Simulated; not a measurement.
# V_Al (−1) in a 80-atom cell of Al2O3 (R-3c)

How does the lattice of Al2O3 (R-3c) respond to V_Al at charge −1, and which states lie at the filling edge? The model is a cell of 80 host atoms with 1 Al taken out.

Method: plane-wave PAW DFT, PBEsol; relaxation and single points of a defect supercell at fixed charge in a uniform background.

### Step 1. Starting point

The cell holds 79 atoms: 31 Al and 48 O. Its edges and angles: a = 10.278 Å, b = 10.278 Å, c = 10.278 Å, α = 55.3°, β = 55.3°, γ = 55.3°. It derives from Al2O3 (space group R-3c). Nearest the centre at fractional (0.426, 0.426, 0.426): O19 at 1.86 Å, O48 at 1.86 Å, O25 at 1.86 Å, O46 at 1.97 Å, O17 at 1.97 Å, O24 at 1.97 Å, Al1 at 2.66 Å, Al62 at 2.80 Å. The cell carries charge −1.

As a file:

```xyz
79
Lattice="4.7733 2.7559 8.6752 -4.7733 2.7559 8.6752 0.0000 -5.5117 8.6752" Properties=species:S:1:pos:R:3 pbc="T T T"
Al    0.0000    0.0000    8.4317
Al    0.0000    0.0000    1.9253
Al    0.0000    0.0000    4.5811
O     0.9268   -1.3779    5.4220
O     1.6567    0.1137    7.5908
O    -1.6567   -0.1137    5.4220
O     0.7299    1.4916    5.4220
O    -0.7299   -1.4916    7.5908
O    -0.9268    1.3779    7.5908
Al    0.0000   -2.7559   12.7694
Al    0.0000   -2.7559   15.4252
Al    0.0000   -2.7559    6.2629
Al    0.0000   -2.7559    8.9188
O     0.9268   -4.1338    9.7597
O     1.6567   -2.6422   11.9285
O    -1.6567   -2.8696    9.7597
O     0.7299   -1.2642    9.7597
O    -0.7299   -4.2475   11.9285
O    -0.9268   -1.3779   11.9285
Al   -2.3867    1.3779   12.7694
Al   -2.3867    1.3779   15.4252
Al   -2.3867    1.3779    6.2629
Al   -2.3867    1.3779    8.9188
O    -1.4598    0.0000    9.7597
O    -0.7299    1.4916   11.9285
O    -4.0434    1.2642    9.7597
O    -1.6567    2.8696    9.7597
O    -3.1166   -0.1137   11.9285
O    -3.3135    2.7559   11.9285
Al   -2.3867   -1.3779   17.1070
Al   -2.3867   -1.3779   19.7628
Al   -2.3867   -1.3779   10.6005
Al   -2.3867   -1.3779   13.2564
O    -1.4598   -2.7559   14.0973
O    -0.7299   -1.2642   16.2661
O    -4.0434   -1.4916   14.0973
O    -1.6567    0.1137   14.0973
O    -3.1166   -2.8696   16.2661
O    -3.3135    0.0000   16.2661
Al    2.3867    1.3779   12.7694
Al    2.3867    1.3779   15.4252
Al    2.3867    1.3779    6.2629
Al    2.3867    1.3779    8.9188
O     3.3135    0.0000    9.7597
O     4.0434    1.4916   11.9285
O     0.7299    1.2642    9.7597
O     3.1166    2.8696    9.7597
O     1.6567   -0.1137   11.9285
O     1.4598    2.7559   11.9285
Al    2.3867   -1.3779   17.1070
Al    2.3867   -1.3779   19.7628
Al    2.3867   -1.3779   10.6005
Al    2.3867   -1.3779   13.2564
O     3.3135   -2.7559   14.0973
O     4.0434   -1.2642   16.2661
O     0.7299   -1.4916   14.0973
O     3.1166    0.1137   14.0973
O     1.6567   -2.8696   16.2661
O     1.4598    0.0000   16.2661
Al    0.0000    2.7559   17.1070
Al    0.0000    2.7559   19.7628
Al    0.0000    2.7559   10.6005
Al    0.0000    2.7559   13.2564
O     0.9268    1.3779   14.0973
O     1.6567    2.8696   16.2661
O    -1.6567    2.6422   14.0973
O     0.7299    4.2475   14.0973
O    -0.7299    1.2642   16.2661
O    -0.9268    4.1338   16.2661
Al    0.0000    0.0000   21.4446
Al    0.0000    0.0000   24.1004
Al    0.0000    0.0000   14.9382
Al    0.0000    0.0000   17.5940
O     0.9268   -1.3779   18.4349
O     1.6567    0.1137   20.6037
O    -1.6567   -0.1137   18.4349
O     0.7299    1.4916   18.4349
O    -0.7299   -1.4916   20.6037
O    -0.9268    1.3779   20.6037
```

Known beforehand: the electronic dielectric constant, (3.29, 3.29, 3.26), and the static one, (9.66, 9.66, 11.75), from a response run on this crystal (DFPT, PBEsol) at that run's own cell.

The cell's shortest repeat is 9.5 Å.

The total moment is held at 2 μB.

### Step 2. Relaxing the atoms, PBEsol

Random displacements of about 0.05 Å break the site symmetry at the start, so that the relaxation can reach a distorted minimum if there is one. Forces are taken at one point at (¼, ¼, ¼). The cell holds 1 electron more than the neutral one, with a uniform background that keeps it neutral on the whole. The moment is locked at 2 μB to get this spin state; other moments, where tried, are runs of their own.

Contents of qm1_M2.relax/input.yaml:

```yaml
crystal:
  lattice:
    - [2.38665266, 1.37793456, 4.33762254]
    - [-2.38665266, 1.37793456, 4.33762254]
    - [0.0, -2.75586912, 4.33762254]
  atoms:
    - { symbol: Al, position: [0.6479532, 0.6479532, 0.6479532] }
    - { symbol: Al, position: [0.8520468, 0.8520468, 0.8520468] }
    - { symbol: Al, position: [0.1479532, 0.1479532, 0.1479532] }
    - { symbol: Al, position: [0.3520468, 0.3520468, 0.3520468] }
    - { symbol: O, position: [0.44416831, 0.05583169, 0.75] }
    - { symbol: O, position: [0.94416831, 0.25, 0.55583169] }
    - { symbol: O, position: [0.05583169, 0.75, 0.44416831] }
    - { symbol: O, position: [0.75, 0.44416831, 0.05583169] }
    - { symbol: O, position: [0.25, 0.55583169, 0.94416831] }
    - { symbol: O, position: [0.55583169, 0.94416831, 0.25] }
  supercell: [2, 2, 2]
  defects: [{ vacancy: 1 }]
total_charge: -1
basis:
  ecutwfc: 420
  xc_grid: 2
hamiltonian:
  xc: pbesol
  pseudopotentials: { kind: paw, paw: { folder: soft_1 }, xc_functional: pbe }
kpoints:
  mp_grid: { grid: [1, 1, 1], shift: [0.25, 0.25, 0.25] }
magnetization:
  spin_polarized: true
  initial_magnetization: 2
  spin_locking: { lock_magnetization: hard }
scf:
  occupations: { method: fixed }
  max_iter: 100
output:
  forces: true
  charged_corrections: { epsilon: [3.29, 3.29, 3.26], static_epsilon: [9.66, 9.66, 11.75] }
relax:
  f_tol: 0.02
  max_steps: 80
  random_displacement: { amplitude: 0.05, seed: 9089 }
checkpoint:
  write: "../qm1_M2.relax.run"
  compress: false
  write_wavefunctions: true
  write_every: 100000
```

The run is started by

```
dft run input.yaml --threads 4 --pin off --max-ram 7536MiB --backend cpu --events-out ev --progress --plain --runs-dir out
```

Numbers of over 12 decimals in the logs are rounded to 6 here.

What it wrote:

```text
[... repeated set-up lines and file paths are left out, and long positions are rounded to six places ...]
Engine: dft, x86_64-unknown-linux-gnu
Pseudopotentials: kind: paw
Pseudopotential: Al, paw, valence charge 3, recommended cutoff 420 eV (normal), soft_1/Al.paw
Pseudopotential: O, paw, valence charge 6, recommended cutoff 420 eV (normal), soft_1/O.paw
Functional definition: PBEsol
  exchange = pbesol_x
  correlation = pbesol_c
Crystal: 79 atoms, lattice volume = 684.717 Å³
Basis set: ecut = 420 eV, 13355 PW (Γ), exchange–correlation on 144×144×144 points (8 copies of the dense FFT grid, shifted against one another)
Bands: 271, of which v1, the nominal top of the filled ones, is band 191 counted from 1 (190 counted from 0)
Symmetry: 1 space group operations
k-points: 1
Non-local potential: Al, projectors of the file, l = 0: 2, l = 1: 2, l = 2: 1
Non-local potential: O, projectors of the file, l = 0: 2, l = 1: 2, l = 2: 1
PAW form: soft (Blöchl's): semilocal exchange-correlation on the pseudo side does not see the compensation charge
PAW frozen core: Al, regenerated for the run's functional, and the local potential with it (the file was generated under x = pbe(κ = 0.804, μ = 0.219515), c = pbe(β = 0.066725))
PAW frozen core: O, regenerated for the run's functional, and the local potential with it (the file was generated under x = pbe(κ = 0.804, μ = 0.219515), c = pbe(β = 0.066725))
PAW one-centre angular grid: Al, 110 points (default); XC on 64 Gauss nodes
PAW one-centre angular grid: O, 110 points (default); XC on 64 Gauss nodes
Initial density: superposition of atomic densities (chi_scale 0.1, normalization cell, long waves kept (reshape's long-wave potential 0.24 eV rms))
Starting moments: Σ|m| = 2 μB on 79 of 79 sites
Initial wavefunctions: pseudopotential atomic-orbital guess
Functional: x = pbesol(κ = 0.804, μ = 0.123457), c = pbesol(β = 0.046)
SCF iter   1: F=—  HF=-43305.025792 eV  |F-HF|=—  |Δ(HF+E_count)|=         —  Δρ=5.89e-2 (↑5.62e-2 ↓5.89e-2)  dr2=8.26e1  dr2_m=1.12e0  M=2.000 μB ∫|m|=2.033 μB  β_m=0.30  ethr=3.10e-3  ⟨swp⟩=5.0  Hψ=1636  notcnv=0  defer=154
preconditioner: auto → Resta (q_TF=auto, 2.475 Å⁻¹)  ε∞=3.4  [insulator: Δε(μ)=0.113 eV  Ē_g=17.996 eV  n_scr=174 (ndim 8)  ℏωp=27.7 eV  f_vac=0.000  ε∞_Penn≈3.4]
spin=Collinear: Resta preconditioning applied to the charge; magnetization (m = ρ↑ − ρ↓) channel mixes plain (no charge-response kernel on spin).
SCF iter   2: F=—  HF=-43288.828241 eV  |F-HF|=—  |Δ(HF+E_count)|=    1.62e1  Δρ=3.71e-2 (↑2.86e-2 ↓3.71e-2)  dr2=2.64e1  dr2_m=1.02e0  M=2.000 μB ∫|m|=2.072 μB  β_m=0.41  ethr=3.10e-3  ⟨swp⟩=2.5  Hψ=916  notcnv=0  defer=155
SCF iter   3: F=—  HF=-43286.118263 eV  |F-HF|=—  |Δ(HF+E_count)|=    2.71e0  Δρ=4.03e-2 (↑1.74e-2 ↓4.03e-2)  dr2=2.01e1  dr2_m=1.50e0  M=2.000 μB ∫|m|=2.137 μB  β_m=0.36  ethr=3.10e-3  ⟨swp⟩=3.0  Hψ=962  notcnv=0  defer=156
SCF iter   4: F=—  HF=-43283.462769 eV  |F-HF|=—  |Δ(HF+E_count)|=    2.66e0  Δρ=2.62e-2 (↑1.10e-2 ↓2.62e-2)  dr2=7.27e0  dr2_m=8.26e-1  M=2.000 μB ∫|m|=2.183 μB  β_m=0.57  ethr=3.10e-3  ⟨swp⟩=2.0  Hψ=581  notcnv=0  defer=156
SCF iter   5: F=—  HF=-43283.747363 eV  |F-HF|=—  |Δ(HF+E_count)|=   2.85e-1  Δρ=2.79e-2 (↑8.12e-3 ↓2.79e-2)  dr2=8.59e0  dr2_m=8.92e-1  M=2.000 μB ∫|m|=2.171 μB  β_m=0.48  ethr=1.90e-3  ⟨swp⟩=2.0  Hψ=776  notcnv=0  defer=156
SCF iter   6: F=—  HF=-43283.528426 eV  |F-HF|=—  |Δ(HF+E_count)|=   2.19e-1  Δρ=2.67e-2 (↑5.30e-3 ↓2.67e-2)  dr2=8.27e0  dr2_m=8.65e-1  M=2.000 μB ∫|m|=2.178 μB  β_m=0.35  ethr=1.90e-3  ⟨swp⟩=2.0  Hψ=635  notcnv=0  defer=155
SCF iter   7: F=—  HF=-43283.098798 eV  |F-HF|=—  |Δ(HF+E_count)|=   4.30e-1  Δρ=2.19e-2 (↑2.52e-3 ↓2.19e-2)  dr2=4.99e0  dr2_m=6.63e-1  M=2.000 μB ∫|m|=2.199 μB  β_m=0.35  ethr=1.90e-3  ⟨swp⟩=2.0  Hψ=485  notcnv=0  defer=152
SCF iter   8: F=—  HF=-43282.837682 eV  |F-HF|=—  |Δ(HF+E_count)|=   2.61e-1  Δρ=1.49e-2 (↑1.18e-3 ↓1.49e-2)  dr2=2.11e0  dr2_m=3.30e-1  M=2.000 μB ∫|m|=2.157 μB  β_m=0.34  ethr=1.31e-3  ⟨swp⟩=1.5  Hψ=395  notcnv=0  defer=152
SCF iter   9: F=—  HF=-43282.796923 eV  |F-HF|=—  |Δ(HF+E_count)|=   4.08e-2  Δρ=1.17e-2 (↑9.48e-4 ↓1.17e-2)  dr2=1.33e0  dr2_m=2.03e-1  M=2.000 μB ∫|m|=2.150 μB  β_m=0.26  ethr=5.53e-4  ⟨swp⟩=1.5  Hψ=560  notcnv=0  defer=152
SCF iter  10: F=—  HF=-43282.851495 eV  |F-HF|=—  |Δ(HF+E_count)|=   5.46e-2  Δρ=1.52e-2 (↑1.38e-3 ↓1.52e-2)  dr2=2.31e0  dr2_m=3.27e-1  M=2.000 μB ∫|m|=2.151 μB  β_m=0.25  ethr=3.49e-4  ⟨swp⟩=2.0  Hψ=549  notcnv=0  defer=154
SCF iter  11: F=—  HF=-43282.782345 eV  |F-HF|=—  |Δ(HF+E_count)|=   6.92e-2  Δρ=9.36e-3 (↑7.46e-4 ↓9.36e-3)  dr2=8.72e-1  dr2_m=1.30e-1  M=2.000 μB ∫|m|=2.135 μB  β_m=0.36  ethr=3.49e-4  ⟨swp⟩=2.0  Hψ=396  notcnv=0  defer=152
SCF iter  12: F=—  HF=-43282.777654 eV  |F-HF|=—  |Δ(HF+E_count)|=   4.69e-3  Δρ=8.89e-3 (↑4.00e-4 ↓8.89e-3)  dr2=7.64e-1  dr2_m=1.24e-1  M=2.000 μB ∫|m|=2.145 μB  β_m=0.33  ethr=2.28e-4  ⟨swp⟩=2.0  Hψ=477  notcnv=0  defer=152
SCF iter  13: F=—  HF=-43282.767084 eV  |F-HF|=—  |Δ(HF+E_count)|=   1.06e-2  Δρ=6.01e-3 (↑2.38e-4 ↓6.01e-3)  dr2=3.49e-1  dr2_m=5.59e-2  M=2.000 μB ∫|m|=2.139 μB  β_m=0.36  ethr=2.00e-4  ⟨swp⟩=1.0  Hψ=393  notcnv=0  defer=150
SCF iter  14: F=—  HF=-43282.761976 eV  |F-HF|=—  |Δ(HF+E_count)|=   5.11e-3  Δρ=3.39e-3 (↑1.15e-4 ↓3.39e-3)  dr2=1.00e-1  dr2_m=1.83e-2  M=2.000 μB ∫|m|=2.134 μB  β_m=0.68  ethr=9.15e-5  ⟨swp⟩=1.0  Hψ=393  notcnv=0  defer=151
SCF iter  15: F=—  HF=-43282.761556 eV  |F-HF|=—  |Δ(HF+E_count)|=   4.20e-4  Δρ=2.34e-3 (↑1.68e-4 ↓2.34e-3)  dr2=5.37e-2  dr2_m=8.09e-3  M=2.000 μB ∫|m|=2.134 μB  β_m=0.70  ethr=2.62e-5  ⟨swp⟩=1.5  Hψ=479  notcnv=0  defer=153
SCF iter  16: F=—  HF=-43282.760580 eV  |F-HF|=—  |Δ(HF+E_count)|=   9.76e-4  Δρ=1.19e-3 (↑7.25e-5 ↓1.19e-3)  dr2=1.23e-2  dr2_m=2.32e-3  M=2.000 μB ∫|m|=2.135 μB  β_m=0.62  ethr=1.41e-5  ⟨swp⟩=1.5  Hψ=395  notcnv=0  defer=152
SCF iter  17: F=—  HF=-43282.760396 eV  |F-HF|=—  |Δ(HF+E_count)|=   1.83e-4  Δρ=6.41e-4 (↑3.65e-5 ↓6.41e-4)  dr2=3.58e-3  dr2_m=6.74e-4  M=2.000 μB ∫|m|=2.135 μB  β_m=0.61  ethr=3.22e-6  ⟨swp⟩=1.0  Hψ=393  notcnv=0  defer=151
SCF iter  18: F=—  HF=-43282.760956 eV  |F-HF|=—  |Δ(HF+E_count)|=   5.60e-4  Δρ=7.48e-4 (↑4.13e-5 ↓7.48e-4)  dr2=5.51e-3  dr2_m=8.22e-4  M=2.000 μB ∫|m|=2.135 μB  β_m=0.37  ethr=9.38e-7  ⟨swp⟩=2.0  Hψ=480  notcnv=0  defer=151
SCF iter  19: F=—  HF=-43282.760824 eV  |F-HF|=—  |Δ(HF+E_count)|=   1.32e-4  Δρ=2.84e-4 (↑1.44e-5 ↓2.84e-4)  dr2=7.92e-4  dr2_m=1.22e-4  M=2.000 μB ∫|m|=2.134 μB  β_m=0.40  ethr=9.38e-7  ⟨swp⟩=1.0  Hψ=393  notcnv=0  defer=151
[...]
SCF 1 converged in 22 iterations: F = -43282.760802 eV  dr2 = 8.43e-7
  greatest PAW one-centre occupation: 0.866 electrons in one spin orbital (limit 2), on the O atom at site 23 (counted from 0), in its partial waves of l = 0
relax step   1: F+E_penalty+E_count = -43282.76080182 eV  Δ(F+E_penalty+E_count) = +0.000e0 eV  max|allowed force component| = 2.993e0 eV/Å  Δτ_max = 0.0000 Å  (22 SCF iters, dr2 threshold 1.00e-5 eV, accepted)
[... the SCF cycles and remarks between the steps are left out from here to the last step ...]
relax step   2: F+E_penalty+E_count = -43285.17241434 eV  Δ(F+E_penalty+E_count) = -2.412e0 eV  max|allowed force component| = 2.131e0 eV/Å  Δτ_max = 0.1378 Å  (11 SCF iters, dr2 threshold 1.00e-4 eV, accepted)
relax step   3: F+E_penalty+E_count = -43286.39340417 eV  Δ(F+E_penalty+E_count) = -1.221e0 eV  max|allowed force component| = 3.429e-1 eV/Å  Δτ_max = 0.1022 Å  (12 SCF iters, dr2 threshold 1.00e-4 eV, accepted)
relax step   4: F+E_penalty+E_count = -43286.44889949 eV  Δ(F+E_penalty+E_count) = -5.550e-2 eV  max|allowed force component| = 1.876e-1 eV/Å  Δτ_max = 0.0352 Å  (13 SCF iters, dr2 threshold 7.35e-6 eV, accepted)
relax step   5: F+E_penalty+E_count = -43286.39855087 eV  Δ(F+E_penalty+E_count) = +5.035e-2 eV  max|allowed force component| = 4.953e-1 eV/Å  Δτ_max = 0.0469 Å  (14 SCF iters, dr2 threshold 2.20e-6 eV, rejected (line search))
relax step   6: F+E_penalty+E_count = -43286.46493550 eV  Δ(F+E_penalty+E_count) = -1.604e-2 eV  max|allowed force component| = 9.052e-2 eV/Å  Δτ_max = 0.0200 Å  (17 SCF iters, accepted)
relax step   7: F+E_penalty+E_count = -43286.46709349 eV  Δ(F+E_penalty+E_count) = -2.158e-3 eV  max|allowed force component| = 1.740e-2 eV/Å  Δτ_max = 0.0052 Å  (11 SCF iters, dr2 threshold 1.91e-6 eV, accepted)
iter 1 solved again at ethr=5.19e-11 eV; its pass at ethr=3.10e-3 eV (dr2=1.98e-7 eV) is discarded
SCF iter   1: F=—  HF=-43286.467094 eV  |F-HF|=—  |Δ(HF+E_count)|=         —  Δρ=4.22e-6 (↑1.28e-6 ↓4.22e-6)  dr2=1.99e-7  dr2_m=2.62e-8  M=2.000 μB ∫|m|=2.155 μB  β_m=0.30  ethr=5.19e-11  ⟨swp⟩=1.0  Hψ=1232  notcnv=0  defer=150
SCF iter   2: F=—  HF=-43286.467094 eV  |F-HF|=—  |Δ(HF+E_count)|=   2.11e-8  Δρ=7.42e-6 (↑1.17e-6 ↓7.42e-6)  dr2=5.86e-7  dr2_m=7.59e-8  M=2.000 μB ∫|m|=2.155 μB  β_m=0.21  ethr=5.19e-11  ⟨swp⟩=2.0  Hψ=426  notcnv=0  defer=150  recentre
iter 3 did not close the SCF: its close was put off for a magnetic moment that had not settled (scf_convergence_deferred on its scf_iter line)
SCF iter   3: F=-43286.467094 eV  HF=-43286.467094 eV  |F-HF|=3.80e-9  |Δ(HF+E_count)|=   2.37e-8  Δρ=1.23e-6 (↑9.47e-7 ↓1.23e-6)  dr2=2.45e-8  dr2_m=2.68e-9  M=2.000 μB ∫|m|=2.155 μB  β_m=0.48  ethr=2.62e-11  ⟨swp⟩=2.0  Hψ=1251  notcnv=0
SCF iter   4: F=-43286.467094 eV  HF=-43286.467094 eV  |F-HF|=4.84e-9  |Δ(HF+E_count)|=   9.46e-9  Δρ=7.34e-7 (↑2.22e-7 ↓7.34e-7)  dr2=6.74e-9  dr2_m=6.68e-10  M=2.000 μB ∫|m|=2.155 μB  ethr=6.41e-12  ⟨swp⟩=1.0  Hψ=1240  notcnv=0
SCF 8 converged in 4 iterations: F = -43286.467094 eV  dr2 = 6.74e-9
relax step   8: F+E_penalty+E_count = -43286.46709362 eV  Δ(F+E_penalty+E_count) = -1.295e-7 eV  max|allowed force component| = 1.740e-2 eV/Å  Δτ_max = 0.0000 Å  (4 SCF iters, accepted)
NSCF: frozen V_eff on 1 k-points
the band table was solved once a step of the walk had ended and its energy, with any forces and stress, was formed, with the checks that follow a solve (2823 applications of the Hamiltonian). They found nothing against the state; [...]
SCF converged after 4 iterations
Magnetization: 2.0000 μB (192.0000 up, 190.0000 down)
Absolute magnetization: 2.1561 μB (∫|ρ↑−ρ↓|, with the PAW one-centre terms)
Spin contamination: 0.0037 ħ² per cell (⟨S²⟩ above its minimum at these occupations)
Per-site moments (μB) at R_I (Å): [(-0.000774287, 0.768472), (-0.000159594, 0.765629), (-1.653976609145198e-5, 0.766225), [... 76 left out ...]
Free energy (F): -43286.467094 eV
Harris-Foulkes:  -43286.467094 eV  (|F-HF|=4.84e-9)
Internal energy: -43286.467094 eV  (E = F + TS)
E sigma→0 (E₀):  -43286.467094 eV
Fermi energy:    7.586245 (↑ 7.428781, ↓ 7.586245) eV
--- Per-component energies (eV) ---
  E_band       = 345.275449
  E_kinetic    = 9070.876767
  E_local      = -15939.510887  (includes V_loc(G=0)·N_el)
  E_nonlocal   = 2824.067827
  E_hartree    = 6000.343773
  E_xc         = -4645.518239
  E_vxc        = -5388.307027  (∫ρ·V_xc dr)
  E_paw        = -21722.854842  (= ΣΔE_a)
  E_vpaw       = -2222.576294  (= ΣTr[D̂ρ^β])
  E_aug_tail   = 0.037993  (compensation charges beyond the density's cutoff)
  E_ewald      = -18876.196616
  E_core_change = 2.287131  (= ΣΔE_core)
  E_smearing   = -0.000000  (= −TS)
  E_closure    = 0.000000  (closes the sum)
  E_deformation_potential = -18.194722  (in the stress; not in F)
  Σ components = -43286.467094   (vs F -43286.467094, Δ=0.00e0)
--- Forces (eV/Å), atoms counted from 1 ---
  atom   1  Al     0.00158591    -0.00459088    -0.01038130
  atom   2  Al    -0.00347330     0.00216586     0.00756687
  [... 14 atoms left out ...]
  atom  17  O     -0.00785291    -0.00642015     0.00528085
  [... 1 atom left out ...]
  atom  19  O     -0.01351359     0.01192812    -0.00026804
  [... 4 atoms left out ...]
  atom  24  O     -0.00754678    -0.00197526     0.01640077
  atom  25  O      0.00131399    -0.00016216     0.00580962
  [... 6 atoms left out ...]
  atom  32  Al    -0.00897574    -0.00695212    -0.00507509
  [... 13 atoms left out ...]
  atom  46  O      0.01259223     0.00037157     0.00577076
  [... 1 atom left out ...]
  atom  48  O     -0.00368734    -0.00595459     0.00155078
  [... 3 atoms left out ...]
  atom  52  Al     0.01097976    -0.00888205    -0.00097720
  [... 9 atoms left out ...]
  atom  62  Al    -0.00164678     0.01462770    -0.00048434
  [... 17 atoms left out ...]
  max |Σ_I F_I| component: 2.31e-5 eV/Å
--- Charged-cell corrections in eV (Makov–Payne, q = -1.000 e, ε = [9.660, 9.660, 11.750]) ---
  F (periodic)     = -43286.467094  (uncorrected; the corrections below are reported, never added to it)
  E_corr1          = +0.228800  (monopole, q²α_M/2ε̄L, of the cell on which ε is isotropic)
  F Makov-Payne    = -43286.238294  (F + E_corr1; no measured alignment; for a localised charge, not one spread in a band: unchecked)
  no potential alignment in this run, which stands beside a crystal: run the host's input off dft write-host-input, and read the two finished runs by dft place-levels (neither reads a slab, a wire or a sheet, whose cell leaves a vacuum)
--- Band table (eV) ---
  k-point 0 ↑: bands = ["-11.8856", "-11.3591", "-10.9625", "-10.9422", [... 263 left out ...] "20.2838", "20.3448", "20.4046", "20.4354"]
  k-point 0 ↓: bands = ["-11.8516", "-11.3227", "-10.9414", "-10.8884", [... 263 left out ...] "20.3063", "20.3566", "20.4177", "20.4472"]
--- Relaxed structure (8 steps of the walk, 7 accepted, 0 SCFs on fresh bases) ---
  F+E_penalty+E_count = -43286.46709362 eV   max|allowed force component| = 1.740e-2 eV/Å
  atoms:
    - { symbol: Al, position: [0.331053, 0.329907, 0.331022] }
    - { symbol: Al, position: [0.074325, 0.073133, 0.074293] }
    [... 14 atoms left out ...]
    - { symbol: O, position: [0.370258, 0.208592, 0.533292] }
    [... 1 atom left out ...]
    - { symbol: O, position: [0.260979, 0.475037, 0.642659] }
    [... 4 atoms left out ...]
    - { symbol: O, position: [0.209774, 0.532117, 0.370233] }
    - { symbol: O, position: [0.476198, 0.641436, 0.260981] }
    [... 6 atoms left out ...]
    - { symbol: Al, position: [0.087572, 0.568204, 0.565101] }
    [... 13 atoms left out ...]
    - { symbol: O, position: [0.533267, 0.369116, 0.209765] }
    [... 1 atom left out ...]
    - { symbol: O, position: [0.642642, 0.259780, 0.476225] }
    [... 3 atoms left out ...]
    - { symbol: Al, position: [0.565086, 0.086411, 0.569346] }
    [... 9 atoms left out ...]
    - { symbol: Al, position: [0.569328, 0.563941, 0.087569] }
    [... 17 atoms left out ...]
```

Wall time 2.4 min (4 threads of Intel Xeon Platinum 8259CL at 2.50GHz (Skylake/Cascade Lake), shared host); peak memory 2.3 GiB; 9.2 min of CPU time.

Step by step:

```csv
step,energy less that of the first step (eV),largest force component (eV/Å)
1,0.0000,2.9931
2,-2.4116,2.1306
3,-3.6326,0.3429
4,-3.6881,0.1876
5,-3.6377,0.4953
6,-3.7041,0.0905
7,-3.7063,0.0174
8,-3.7063,0.0174
```

Relaxation step 5 was tried and not accepted.

The atoms that moved most (Å, from the sites as typed, ahead of the random displacement, the mean shift of all atoms taken out):

```csv
atom,dx,dy,dz,length
Al1,0.000,0.000,0.175,0.175
O48,0.165,-0.021,0.033,0.170
O19,-0.100,-0.133,0.033,0.170
O25,-0.064,0.153,0.032,0.169
O17,0.036,-0.077,-0.110,0.139
O24,-0.084,0.007,-0.111,0.139
O46,0.048,0.070,-0.110,0.139
Al62,0.020,-0.112,-0.008,0.114
```

The largest force component ends at 0.0174 eV/Å, within the tolerance of 0.02 eV/Å. The energy fell by 3.71 eV, counted from the randomly displaced start.

Neighbours of the ideal centre at the end:

```csv
atom,distance (Å)
O25,2.019
O19,2.024
O48,2.030
O24,2.107
O46,2.111
O17,2.115
Al1,2.482
Al32,2.687
Al62,2.687
Al52,2.696
```

(Part 1 of 2 ends here.)

[Logs are printed without paths, hosts, clocks, repeated set-up lines and the standing remarks that a program may print on its own settings, such as how far it seeks lower states.]

[Hosts, paths, dates, database ids (printed as entryN), source tags and the programs' standing remarks are cut or masked in the printed files.]

[A defect's name tells the site on which it was built; relaxed atoms can leave that site.]

[For some hosts the program warned that the k-mesh of the response run may be too coarse for force constants and the static dielectric constant; such warnings are not shown here.]
